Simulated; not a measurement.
**ZnS (F-43m): Zn_i (6-fold void), q = −1**

One charge state (−1) of a self-interstitial in ZnS (F-43m), run in a cell of 54 host atoms with 1 Zn put in.

Program: an electronic-structure code. Level of theory: plane-wave PAW DFT, r2SCAN; relaxation and single points of a defect supercell at fixed charge in a uniform background. Results are calculated unless marked as measured.

**1. Set-up**

The cell holds 55 atoms: 28 Zn and 27 S. Cell: a = 11.435 Å, b = 11.435 Å, c = 11.435 Å, α = 60.0°, β = 60.0°, γ = 60.0°. It derives from ZnS (space group F-43m). Nearest the centre at fractional (0.125, 0.292, 0.792): Zn55 at 0.00 Å, Zn7 at 2.23 Å, S6 at 2.23 Å, Zn29 at 2.23 Å, S42 at 2.23 Å, S4 at 2.23 Å, Zn11 at 2.23 Å, S48 at 3.50 Å. The cell carries charge −1.

The host's dielectric constants go in as inputs: 6.09 for the electrons alone, 9.21 with the ions, computed on the host (DFPT, PBEsol, on the r2SCAN cell), and a cell off the functional's own equilibrium shifts the ionic part.

The cell's shortest repeat is 11.4 Å.

Spin is on, and the cell's moment is fixed at 1 μB.

**2. Geometry, r2SCAN**

Each atom starts 0.05 Å or so off its site in a random direction: a symmetric start keeps its symmetry, and would miss off-centre moves and Jahn–Teller distortions. Forces are taken at one point at (¼, ¼, ¼). The cell holds 1 electron more than the neutral one, with a uniform background that keeps it neutral on the whole. The electron count is odd, so at least one spin is unpaired; this run locks the moment at 1 μB.

Contents of qm1_M1.relax/input.yaml:

```yaml
crystal:
  lattice:
    - [0.0, 8.08548368, 8.08548368]
    - [8.08548368, 0.0, 8.08548368]
    - [8.08548368, 8.08548368, 0.0]
  atoms:
    - { symbol: Zn, position: [0.0, 0.0, 0.0] }
    - { symbol: S, position: [0.25, 0.25, 0.25] }
    - { symbol: Zn, position: [0.0, 0.0, 0.33333333] }
    - { symbol: S, position: [0.25, 0.25, 0.58333333] }
    - { symbol: Zn, position: [0.0, 0.0, 0.66666667] }
    - { symbol: S, position: [0.25, 0.25, 0.91666667] }
    - { symbol: Zn, position: [0.0, 0.33333333, 0.0] }
    - { symbol: S, position: [0.25, 0.58333333, 0.25] }
    - { symbol: Zn, position: [0.0, 0.33333333, 0.33333333] }
    - { symbol: S, position: [0.25, 0.58333333, 0.58333333] }
    - { symbol: Zn, position: [0.0, 0.33333333, 0.66666667] }
    - { symbol: S, position: [0.25, 0.58333333, 0.91666667] }
    - { symbol: Zn, position: [0.0, 0.66666667, 0.0] }
    - { symbol: S, position: [0.25, 0.91666667, 0.25] }
    - { symbol: Zn, position: [0.0, 0.66666667, 0.33333333] }
    - { symbol: S, position: [0.25, 0.91666667, 0.58333333] }
    - { symbol: Zn, position: [0.0, 0.66666667, 0.66666667] }
    - { symbol: S, position: [0.25, 0.91666667, 0.91666667] }
    - { symbol: Zn, position: [0.33333333, 0.0, 0.0] }
    - { symbol: S, position: [0.58333333, 0.25, 0.25] }
    - { symbol: Zn, position: [0.33333333, 0.0, 0.33333333] }
    - { symbol: S, position: [0.58333333, 0.25, 0.58333333] }
    - { symbol: Zn, position: [0.33333333, 0.0, 0.66666667] }
    - { symbol: S, position: [0.58333333, 0.25, 0.91666667] }
    - { symbol: Zn, position: [0.33333333, 0.33333333, 0.0] }
    - { symbol: S, position: [0.58333333, 0.58333333, 0.25] }
    - { symbol: Zn, position: [0.33333333, 0.33333333, 0.33333333] }
    - { symbol: S, position: [0.58333333, 0.58333333, 0.58333333] }
    - { symbol: Zn, position: [0.33333333, 0.33333333, 0.66666667] }
    - { symbol: S, position: [0.58333333, 0.58333333, 0.91666667] }
    - { symbol: Zn, position: [0.33333333, 0.66666667, 0.0] }
    - { symbol: S, position: [0.58333333, 0.91666667, 0.25] }
    - { symbol: Zn, position: [0.33333333, 0.66666667, 0.33333333] }
    - { symbol: S, position: [0.58333333, 0.91666667, 0.58333333] }
    - { symbol: Zn, position: [0.33333333, 0.66666667, 0.66666667] }
    - { symbol: S, position: [0.58333333, 0.91666667, 0.91666667] }
    - { symbol: Zn, position: [0.66666667, 0.0, 0.0] }
    - { symbol: S, position: [0.91666667, 0.25, 0.25] }
    - { symbol: Zn, position: [0.66666667, 0.0, 0.33333333] }
    - { symbol: S, position: [0.91666667, 0.25, 0.58333333] }
    - { symbol: Zn, position: [0.66666667, 0.0, 0.66666667] }
    - { symbol: S, position: [0.91666667, 0.25, 0.91666667] }
    - { symbol: Zn, position: [0.66666667, 0.33333333, 0.0] }
    - { symbol: S, position: [0.91666667, 0.58333333, 0.25] }
    - { symbol: Zn, position: [0.66666667, 0.33333333, 0.33333333] }
    - { symbol: S, position: [0.91666667, 0.58333333, 0.58333333] }
    - { symbol: Zn, position: [0.66666667, 0.33333333, 0.66666667] }
    - { symbol: S, position: [0.91666667, 0.58333333, 0.91666667] }
    - { symbol: Zn, position: [0.66666667, 0.66666667, 0.0] }
    - { symbol: S, position: [0.91666667, 0.91666667, 0.25] }
    - { symbol: Zn, position: [0.66666667, 0.66666667, 0.33333333] }
    - { symbol: S, position: [0.91666667, 0.91666667, 0.58333333] }
    - { symbol: Zn, position: [0.66666667, 0.66666667, 0.66666667] }
    - { symbol: S, position: [0.91666667, 0.91666667, 0.91666667] }
    - { symbol: Zn, position: [0.125, 0.291667, 0.791667] }
  host:
    repeats: [3, 3, 3]
    atoms:
      - { symbol: Zn, position: [0.0, 0.0, 0.0] }
      - { symbol: S, position: [0.75, 0.75, 0.75] }
total_charge: -1
basis:
  ecutwfc: 500
  xc_grid: 2
hamiltonian:
  xc: r2scan
  pseudopotentials: { kind: paw, paw: { folder: soft_1 } }
kpoints:
  mp_grid: { grid: [1, 1, 1], shift: [0.25, 0.25, 0.25] }
magnetization:
  spin_polarized: true
  initial_magnetization: 1
  spin_locking: { lock_magnetization: hard }
scf:
  occupations: { method: fixed }
  max_iter: 100
output:
  forces: true
  charged_corrections:
    epsilon: 6.09
    static_epsilon: 9.21
    defect_position: [0.125, 0.291667, 0.791667]
relax:
  f_tol: 0.02
  max_steps: 80
  random_displacement: { amplitude: 0.05, seed: 1254 }
checkpoint:
  write: "../qm1_M1.relax.run"
  compress: false
  write_wavefunctions: true
  write_every: 100000
```

Run with:

```console
> dft run input.yaml --threads 8 --pin off --max-ram 15073MiB --backend cpu --events-out ev --progress --plain --runs-dir out
```

Numbers of over 12 decimals in the logs are rounded to 6 here.

What it wrote:

```text
[... repeated set-up lines and file paths are left out, and long positions are rounded to six places ...]
Warning: This run holds its total moment fixed (magnetization.spin_locking.lock_magnetization: hard) and mixes its density by anderson or broyden (scf.mixing.algorithm, typed or taken by auto). [...]
Engine: dft, aarch64-unknown-linux-gnu
Pseudopotentials: kind: paw
Pseudopotential: Zn, paw, valence charge 12, recommended cutoff 500 eV (meta_gga), soft_1/Zn.paw
Pseudopotential: S, paw, valence charge 6, recommended cutoff 500 eV (meta_gga), soft_1/S.paw
Functional definition: r2SCAN
  parameter k0 = 0.174
  parameter k1 = 0.065
  parameter a1 = 4.9479
  exchange = r2scan_x(k0 = k0, k1 = k1, a1 = a1)
  correlation = r2scan_c
Crystal: 55 atoms, lattice volume = 1057.178 Å³
Basis set: ecut = 500 eV, 26813 PW (Γ), exchange–correlation on 180×180×180 points (8 copies of the dense FFT grid, shifted against one another)
Bands: 305, of which v1, the nominal top of the filled ones, is band 250 counted from 1 (249 counted from 0)
Symmetry: 1 space group operations
k-points: 1
Non-local potential: Zn, projectors of the file, l = 0: 2, l = 1: 2, l = 2: 3, l = 3: 1
Non-local potential: S, projectors of the file, l = 0: 2, l = 1: 2, l = 2: 1
PAW form: soft (Blöchl's): semilocal exchange-correlation on the pseudo side does not see the compensation charge
PAW frozen core: Zn, regenerated for the run's functional (the file was generated under x = pbe(κ = 0.804, μ = 0.219515), c = pbe(β = 0.066725))
PAW frozen core: S, regenerated for the run's functional (the file was generated under x = pbe(κ = 0.804, μ = 0.219515), c = pbe(β = 0.066725))
PAW one-centre angular grid: Zn, 590 points (default); XC on 160 Gauss nodes
PAW one-centre angular grid: S, 302 points (default); XC on 160 Gauss nodes
Initial density: superposition of atomic densities (chi_scale 0.1, normalization cell, long waves kept (reshape's long-wave potential 0.15 eV rms))
Starting moments: Σ|m| = 1 μB on 55 of 55 sites
Initial wavefunctions: pseudopotential atomic-orbital guess
Functional: x = r2scan, c = r2scan; τ floored in thin density (d = 2e-4 eV/Å³)
iter 1 solved again at ethr=3.02e-3 eV; its pass at ethr=3.10e-3 eV (dr2=1.51e1 eV) is discarded
SCF iter   1: F=—  HF=-117611.321607 eV  |F-HF|=—  |Δ(HF+E_count)|=         —  Δρ=2.36e-2 (↑2.19e-2 ↓2.36e-2)  dr2=1.53e1  dr2_τ=1.21e-1  dr2_m=3.03e-2  M=1.000 μB ∫|m|=1.010 μB  β_m=1.20  ethr=3.02e-3  ⟨swp⟩=1.0  Hψ=2962  notcnv=0  defer=100
preconditioner: auto → Resta (q_TF=auto, 2.407 Å⁻¹)  ε∞=5.6  [insulator: Δε(μ)=0.138 eV  Ē_g=11.888 eV  n_scr=258 (ndim 8)  ℏωp=25.5 eV  f_vac=0.000  ε∞_Penn≈5.6]
spin=Collinear: Resta preconditioning applied to the charge; magnetization (m = ρ↑ − ρ↓) channel mixes plain (no charge-response kernel on spin).
SCF iter   2: F=—  HF=-117610.820963 eV  |F-HF|=—  |Δ(HF+E_count)|=   5.01e-1  Δρ=1.42e-2 (↑1.42e-2 ↓1.41e-2)  dr2=6.76e0  dr2_τ=1.05e-2  dr2_m=1.72e-3  M=1.000 μB ∫|m|=1.116 μB  β_m=1.20  ethr=3.02e-3  ⟨swp⟩=4.0  Hψ=960  notcnv=0  defer=106  κ⁻¹=1.0e0(r=1)
SCF iter   3: F=—  HF=-117610.718798 eV  |F-HF|=—  |Δ(HF+E_count)|=   1.02e-1  Δρ=5.18e-3 (↑5.06e-3 ↓5.18e-3)  dr2=9.60e-1  dr2_τ=2.91e-3  dr2_m=3.96e-3  M=1.000 μB ∫|m|=1.237 μB  β_m=1.20  ethr=1.35e-3  ⟨swp⟩=4.0  Hψ=1175  notcnv=0  defer=107  κ⁻¹=4.8e-2(r=2)
SCF iter   4: F=—  HF=-117610.742141 eV  |F-HF|=—  |Δ(HF+E_count)|=   2.33e-2  Δρ=2.18e-3 (↑2.18e-3 ↓2.17e-3)  dr2=2.09e-1  dr2_τ=6.59e-4  dr2_m=2.32e-3  M=1.000 μB ∫|m|=1.209 μB  β_m=1.20  ethr=1.92e-4  ⟨swp⟩=3.0  Hψ=961  notcnv=0  defer=107  κ⁻¹=1.2e-2(r=3)
SCF iter   5: F=—  HF=-117610.774409 eV  |F-HF|=—  |Δ(HF+E_count)|=   3.23e-2  Δρ=1.30e-3 (↑1.30e-3 ↓1.22e-3)  dr2=9.34e-2  dr2_τ=2.14e-4  dr2_m=8.81e-4  M=1.000 μB ∫|m|=1.162 μB  β_m=1.20  ethr=4.19e-5  ⟨swp⟩=3.5  Hψ=1016  notcnv=0  defer=107  κ⁻¹=4.8e-3(r=4)
SCF iter   6: F=—  HF=-117610.780791 eV  |F-HF|=—  |Δ(HF+E_count)|=   6.38e-3  Δρ=6.58e-4 (↑5.51e-4 ↓6.58e-4)  dr2=2.39e-2  dr2_τ=5.96e-5  dr2_m=1.39e-4  M=1.000 μB ∫|m|=1.130 μB  β_m=1.20  ethr=1.87e-5  ⟨swp⟩=4.0  Hψ=1018  notcnv=0  defer=107  κ⁻¹=1.2e-3(r=5)
SCF iter   7: F=—  HF=-117610.784266 eV  |F-HF|=—  |Δ(HF+E_count)|=   3.48e-3  Δρ=3.85e-4 (↑3.85e-4 ↓3.56e-4)  dr2=5.54e-3  dr2_τ=2.89e-5  dr2_m=3.06e-4  M=1.000 μB ∫|m|=1.122 μB  β_m=1.20  ethr=4.80e-6  ⟨swp⟩=2.5  Hψ=1089  notcnv=0  defer=107  κ⁻¹=5.7e-4(r=6)
SCF iter   8: F=—  HF=-117610.787324 eV  |F-HF|=—  |Δ(HF+E_count)|=   3.06e-3  Δρ=3.61e-4 (↑3.61e-4 ↓2.91e-4)  dr2=5.17e-3  dr2_τ=1.54e-5  dr2_m=1.61e-4  M=1.000 μB ∫|m|=1.144 μB  β_m=1.20  ethr=1.11e-6  ⟨swp⟩=3.0  Hψ=1065  notcnv=0  defer=107  κ⁻¹=3.3e-5(r=7)
SCF iter   9: F=—  HF=-117610.788022 eV  |F-HF|=—  |Δ(HF+E_count)|=   6.98e-4  Δρ=2.14e-4 (↑2.10e-4 ↓2.14e-4)  dr2=1.52e-3  dr2_τ=5.60e-6  dr2_m=3.18e-5  M=1.000 μB ∫|m|=1.175 μB  β_m=1.20  ethr=1.04e-6  ⟨swp⟩=3.5  Hψ=1097  notcnv=0  defer=107  κ⁻¹=1.7e-5(r=8)
SCF iter  10: F=—  HF=-117610.788279 eV  |F-HF|=—  |Δ(HF+E_count)|=   2.57e-4  Δρ=1.35e-4 (↑1.35e-4 ↓1.13e-4)  dr2=5.38e-4  dr2_τ=2.31e-6  dr2_m=1.96e-5  M=1.000 μB ∫|m|=1.184 μB  β_m=1.20  ethr=3.04e-7  ⟨swp⟩=3.0  Hψ=1099  notcnv=0  defer=107  κ⁻¹=2.0e-5(r=8)
SCF iter  11: F=—  HF=-117610.788460 eV  |F-HF|=—  |Δ(HF+E_count)|=   1.81e-4  Δρ=6.23e-5 (↑6.23e-5 ↓5.06e-5)  dr2=1.51e-4  dr2_τ=5.17e-7  dr2_m=8.58e-6  M=1.000 μB ∫|m|=1.173 μB  β_m=1.20  ethr=1.08e-7  ⟨swp⟩=2.5  Hψ=1010  notcnv=0  defer=107  κ⁻¹=1.1e-4(r=8)
SCF iter  12: F=—  HF=-117610.788524 eV  |F-HF|=—  |Δ(HF+E_count)|=   6.38e-5  Δρ=3.26e-5 (↑3.26e-5 ↓3.07e-5)  dr2=3.19e-5  dr2_τ=1.33e-7  dr2_m=8.02e-7  M=1.000 μB ∫|m|=1.169 μB  β_m=1.20  ethr=3.03e-8  ⟨swp⟩=3.0  Hψ=1145  notcnv=0  defer=107  κ⁻¹=1.8e-4(r=8)
SCF iter  13: F=—  HF=-117610.788535 eV  |F-HF|=—  |Δ(HF+E_count)|=   1.10e-5  Δρ=2.20e-5 (↑2.12e-5 ↓2.20e-5)  dr2=1.46e-5  dr2_τ=3.46e-8  dr2_m=1.06e-7  M=1.000 μB ∫|m|=1.170 μB  β_m=1.20  ethr=2.00e-9  ⟨swp⟩=5.5  Hψ=2281  notcnv=0  κ⁻¹=5.2e-5(r=8)
SCF iter  14: F=—  HF=-117610.788537 eV  |F-HF|=—  |Δ(HF+E_count)|=   2.19e-6  Δρ=6.74e-6 (↑6.74e-6 ↓5.57e-6)  dr2=1.24e-6  dr2_τ=7.38e-9  dr2_m=8.17e-8  M=1.000 μB ∫|m|=1.170 μB  β_m=1.20  ethr=2.00e-9  ⟨swp⟩=4.0  Hψ=1921  notcnv=0  κ⁻¹=3.3e-5(r=8)
SCF iter  15: F=-117610.788536 eV  HF=-117610.788536 eV  |F-HF|=1.75e-7  |Δ(HF+E_count)|=   7.10e-7  Δρ=3.13e-6 (↑3.13e-6 ↓3.06e-6)  dr2=2.60e-7  dr2_τ=2.03e-9  dr2_m=8.88e-9  M=1.000 μB ∫|m|=1.170 μB  ethr=2.49e-10  ⟨swp⟩=4.0  Hψ=1619  notcnv=0
SCF 1 converged in 15 iterations: F = -117610.788536 eV  dr2 = 2.60e-7
[...]
SCF iter   3: F=—  HF=-117613.470576 eV  |F-HF|=—  |Δ(HF+E_count)|=   3.17e-4  Δρ=2.53e-4 (↑2.52e-4 ↓2.53e-4)  dr2=1.24e-3  dr2_τ=3.96e-6  dr2_m=8.36e-8  M=1.000 μB ∫|m|=1.084 μB  β_m=1.20  ethr=4.32e-7  ⟨swp⟩=2.0  Hψ=511  notcnv=0  defer=107  κ⁻¹=1.4e-2(r=2)
SCF iter   4: F=—  HF=-117613.471016 eV  |F-HF|=—  |Δ(HF+E_count)|=   4.40e-4  Δρ=4.06e-5 (↑3.96e-5 ↓4.06e-5)  dr2=7.95e-5  dr2_τ=2.60e-7  dr2_m=3.77e-7  M=1.000 μB ∫|m|=1.085 μB  β_m=1.20  ethr=2.48e-7  ⟨swp⟩=2.0  Hψ=964  notcnv=0  defer=107  κ⁻¹=6.4e-4(r=3)
SCF iter   5: F=—  HF=-117613.471665 eV  |F-HF|=—  |Δ(HF+E_count)|=   6.49e-4  Δρ=3.11e-5 (↑3.10e-5 ↓3.11e-5)  dr2=4.27e-5  dr2_τ=9.12e-8  dr2_m=4.59e-8  M=1.000 μB ∫|m|=1.085 μB  β_m=1.20  ethr=1.59e-8  ⟨swp⟩=2.0  Hψ=953  notcnv=0  defer=104  κ⁻¹=6.4e-4(r=4)
SCF iter   6: F=—  HF=-117613.471680 eV  |F-HF|=—  |Δ(HF+E_count)|=   1.47e-5  Δρ=9.13e-6 (↑8.03e-6 ↓9.13e-6)  dr2=3.64e-6  dr2_τ=2.32e-8  dr2_m=6.14e-8  M=1.000 μB ∫|m|=1.085 μB  β_m=1.20  ethr=8.56e-9  ⟨swp⟩=2.0  Hψ=1001  notcnv=0  defer=104  κ⁻¹=1.1e-4(r=5)
SCF iter   7: F=—  HF=-117613.471680 eV  |F-HF|=—  |Δ(HF+E_count)|=   6.01e-7  Δρ=6.03e-6 (↑6.03e-6 ↓5.51e-6)  dr2=1.46e-6  dr2_τ=4.73e-9  dr2_m=1.09e-8  M=1.000 μB ∫|m|=1.085 μB  β_m=1.20  ethr=7.29e-10  ⟨swp⟩=2.0  Hψ=953  notcnv=0  defer=104  κ⁻¹=4.4e-5(r=6)
SCF iter   8: F=—  HF=-117613.471681 eV  |F-HF|=—  |Δ(HF+E_count)|=   3.83e-7  Δρ=2.06e-6 (↑2.06e-6 ↓2.05e-6)  dr2=1.91e-7  dr2_τ=9.09e-10  dr2_m=1.87e-9  M=1.000 μB ∫|m|=1.085 μB  β_m=1.20  ethr=2.92e-10  ⟨swp⟩=2.5  Hψ=966  notcnv=0  defer=104  κ⁻¹=9.6e-6(r=7)
SCF iter   9: F=-117613.471681 eV  HF=-117613.471681 eV  |F-HF|=3.75e-8  |Δ(HF+E_count)|=   1.23e-7  Δρ=1.17e-6 (↑1.16e-6 ↓1.17e-6)  dr2=5.31e-8  dr2_τ=2.01e-10  dr2_m=6.44e-11  M=1.000 μB ∫|m|=1.085 μB  ethr=2.00e-11  ⟨swp⟩=4.0  Hψ=2061  notcnv=0
SCF 15 converged in 9 iterations: F = -117613.471681 eV  dr2 = 5.31e-8
relax step  15: F+E_penalty+E_count = -117613.47168080 eV  Δ(F+E_penalty+E_count) = -2.030e-4 eV  max|allowed force component| = 1.386e-2 eV/Å  Δτ_max = 0.0264 Å  (9 SCF iters, accepted)
NSCF: frozen V_eff on 1 k-points
the band table was solved once a step of the walk had ended and its energy, with any forces and stress, was formed, with the checks that follow a solve (2628 applications of the Hamiltonian). They found nothing against the state; [...]
iter 1 solved again at ethr=1.06e-11 eV; its pass at ethr=3.10e-3 eV (dr2=5.31e-8 eV) is discarded
SCF iter   1: F=—  HF=-117613.471681 eV  |F-HF|=—  |Δ(HF+E_count)|=         —  Δρ=1.17e-6 (↑1.16e-6 ↓1.17e-6)  dr2=5.30e-8  dr2_τ=2.00e-10  dr2_m=6.42e-11  M=1.000 μB ∫|m|=1.085 μB  β_m=1.20  ethr=1.06e-11  ⟨swp⟩=1.0  Hψ=1694  notcnv=0
SCF iter   2: F=-117613.471681 eV  HF=-117613.471681 eV  |F-HF|=2.34e-8  |Δ(HF+E_count)|=   1.81e-8  Δρ=9.20e-7 (↑9.18e-7 ↓9.20e-7)  dr2=3.41e-8  dr2_τ=1.13e-10  dr2_m=5.11e-12  M=1.000 μB ∫|m|=1.085 μB  ethr=1.06e-11  ⟨swp⟩=3.0  Hψ=1340  notcnv=0
SCF 16 converged in 2 iterations: F = -117613.471681 eV  dr2 = 3.41e-8
NSCF: frozen V_eff on 1 k-points
the band table was solved once a step of the walk had ended and its energy, with any forces and stress, was formed, with the checks that follow a solve (1834 applications of the Hamiltonian). They found nothing against the state; [...]
SCF converged after 2 iterations
Stability not checked: this state was not tested for a lower state beside it, because the mixer in use, unlike msr1, does not test its closes by its own steps (another_mixer; see scf.mixing.algorithm and scf.lower_state_search)
Magnetization: 1.0000 μB (250.0000 up, 249.0000 down)
Absolute magnetization: 1.1018 μB (∫|ρ↑−ρ↓|, with the PAW one-centre terms)
Spin contamination: 0.0009 ħ² per cell (⟨S²⟩ above its minimum at these occupations)
Per-site moments (μB) at R_I (Å): [(0.00284011, 0.944648), (0.0089702, 0.953679), (0.00747129, 0.956040), [... 52 left out ...]
Free energy (F): -117613.471681 eV
Harris-Foulkes:  -117613.471681 eV  (|F-HF|=2.34e-8)
Internal energy: -117613.471681 eV  (E = F + TS)
E sigma→0 (E₀):  -117613.471681 eV
Fermi energy:    8.978594 (↑ 8.978594, ↓ 7.737886) eV
--- Per-component energies (eV) ---
  E_band       = 71.927075
  E_kinetic    = 6982.755460
  E_local      = -63471.119661  (includes V_loc(G=0)·N_el)
  E_nonlocal   = 24069.529376
  E_hartree    = 24328.099429
  E_xc         = -4242.266531
  E_vxc        = -3867.218583  (∫ρ·V_xc dr)
  E_paw        = -70315.316253  (= ΣΔE_a)
  E_vpaw       = -12486.544251  (= ΣTr[D̂ρ^β])
  E_aug_tail   = 0.001987  (compensation charges beyond the density's cutoff)
  E_vtau       = 188.326056  (kinetic-family band-sum trace: ∫τ·v_τ [+ j·A + Jᵃ·Aᵃ] dr)
  E_ewald      = -34957.078512
  E_core_change = -8.076974  (= ΣΔE_core)
  E_smearing   = -0.000000  (= −TS)
  E_closure    = -0.000000  (closes the sum)
  E_deformation_potential = -12.137880  (in the stress; not in F)
  Σ components = -117613.471681   (vs F -117613.471681, Δ=0.00e0)
--- Forces (eV/Å), atoms counted from 1 ---
  atom   1  Zn    -0.00197426     0.00552510     0.00051875
  atom   2  S     -0.00202307     0.00314306     0.00057194
  [... 1 atom left out ...]
  atom   4  S     -0.00174629    -0.00056540     0.00578354
  [... 1 atom left out ...]
  atom   6  S      0.00087833     0.00185791     0.00576549
  atom   7  Zn    -0.00356891     0.00010394     0.00214746
  [... 2 atoms left out ...]
  atom  10  S     -0.00138604     0.00167070    -0.00065920
  atom  11  Zn    -0.00027823     0.00407113     0.00077035
  [... 5 atoms left out ...]
  atom  17  Zn    -0.00540171     0.00891797    -0.00300363
  [... 11 atoms left out ...]
  atom  29  Zn     0.00319397    -0.00494277    -0.00619286
  [... 12 atoms left out ...]
  atom  42  S      0.00228758    -0.00626065    -0.00650665
  [... 5 atoms left out ...]
  atom  48  S      0.00245023    -0.00009507     0.00144080
  [... 6 atoms left out ...]
  atom  55  Zn    -0.00331247    -0.00704871     0.00030255
  max |Σ_I F_I| component: 2.36e-3 eV/Å
--- Charged-cell corrections in eV (Makov–Payne, q = -1.000 e, ε = 9.210) ---
  F (periodic)     = -117613.471681  (uncorrected; the corrections below are reported, never added to it)
  E_corr1          = +0.221642  (monopole, q²α_M/2εL)
  F Makov-Payne    = -117613.250039  (F + E_corr1; no measured alignment; for a localised charge, not one spread in a band: unchecked)
  no potential alignment in this run, which stands beside a crystal: run the host's input off dft write-host-input, and read the two finished runs by dft place-levels (neither reads a slab, a wire or a sheet, whose cell leaves a vacuum)
--- Band table (eV) ---
  k-point 0 ↑: bands = ["-7.9256", "-7.5325", "-7.3291", "-7.3286", [... 297 left out ...] "12.9657", "13.0628", "13.0639", "13.1714"]
  k-point 0 ↓: bands = ["-7.9050", "-7.5121", "-7.3091", "-7.3087", [... 297 left out ...] "12.9980", "13.0927", "13.0939", "13.2040"]
--- Relaxed structure (15 steps of the walk, 13 accepted, 0 SCFs on fresh bases) ---
  F+E_penalty+E_count = -117613.47168080 eV   max|allowed force component| = 1.386e-2 eV/Å
  atoms:
    - { symbol: Zn, position: [-0.001913, -0.007539, 0.004132] }
    - { symbol: S, position: [0.250582, 0.247280, 0.249264] }
    [... 1 atom left out ...]
    - { symbol: S, position: [0.267828, 0.237338, 0.573089] }
    [... 1 atom left out ...]
    - { symbol: S, position: [0.253299, 0.241759, 0.920442] }
    - { symbol: Zn, position: [-0.011603, 0.320366, 0.021182] }
    [... 2 atoms left out ...]
    - { symbol: S, position: [0.253477, 0.584596, 0.577460] }
    - { symbol: Zn, position: [0.006521, 0.338419, 0.673843] }
    [... 5 atoms left out ...]
    - { symbol: Zn, position: [-0.011258, 0.684616, 0.656146] }
    [... 11 atoms left out ...]
    - { symbol: Zn, position: [0.354459, 0.320116, 0.655546] }
    [... 12 atoms left out ...]
    - { symbol: S, position: [0.905890, 0.237330, 0.935000] }
    [... 5 atoms left out ...]
    - { symbol: S, position: [0.910229, 0.584622, 0.920647] }
    [... 6 atoms left out ...]
    - { symbol: Zn, position: [0.092261, 0.422327, 0.759024] }
```

It took 8.3 min on 8 threads of Arm Neoverse V2, shared host; peak memory 5.1 GiB.

[end of part 1 of 2]

[Logs are printed without paths, hosts, clocks, repeated set-up lines and the standing remarks that a program may print on its own settings, such as how far it seeks lower states.]

[Hosts, paths, dates, database ids (printed as entryN), source tags and the programs' standing remarks are cut or masked in the printed files.]

[A defect's name tells the site on which it was built; relaxed atoms can leave that site.]

[For some hosts the program warned that the k-mesh of the response run may be too coarse for force constants and the static dielectric constant; such warnings are not shown here.]
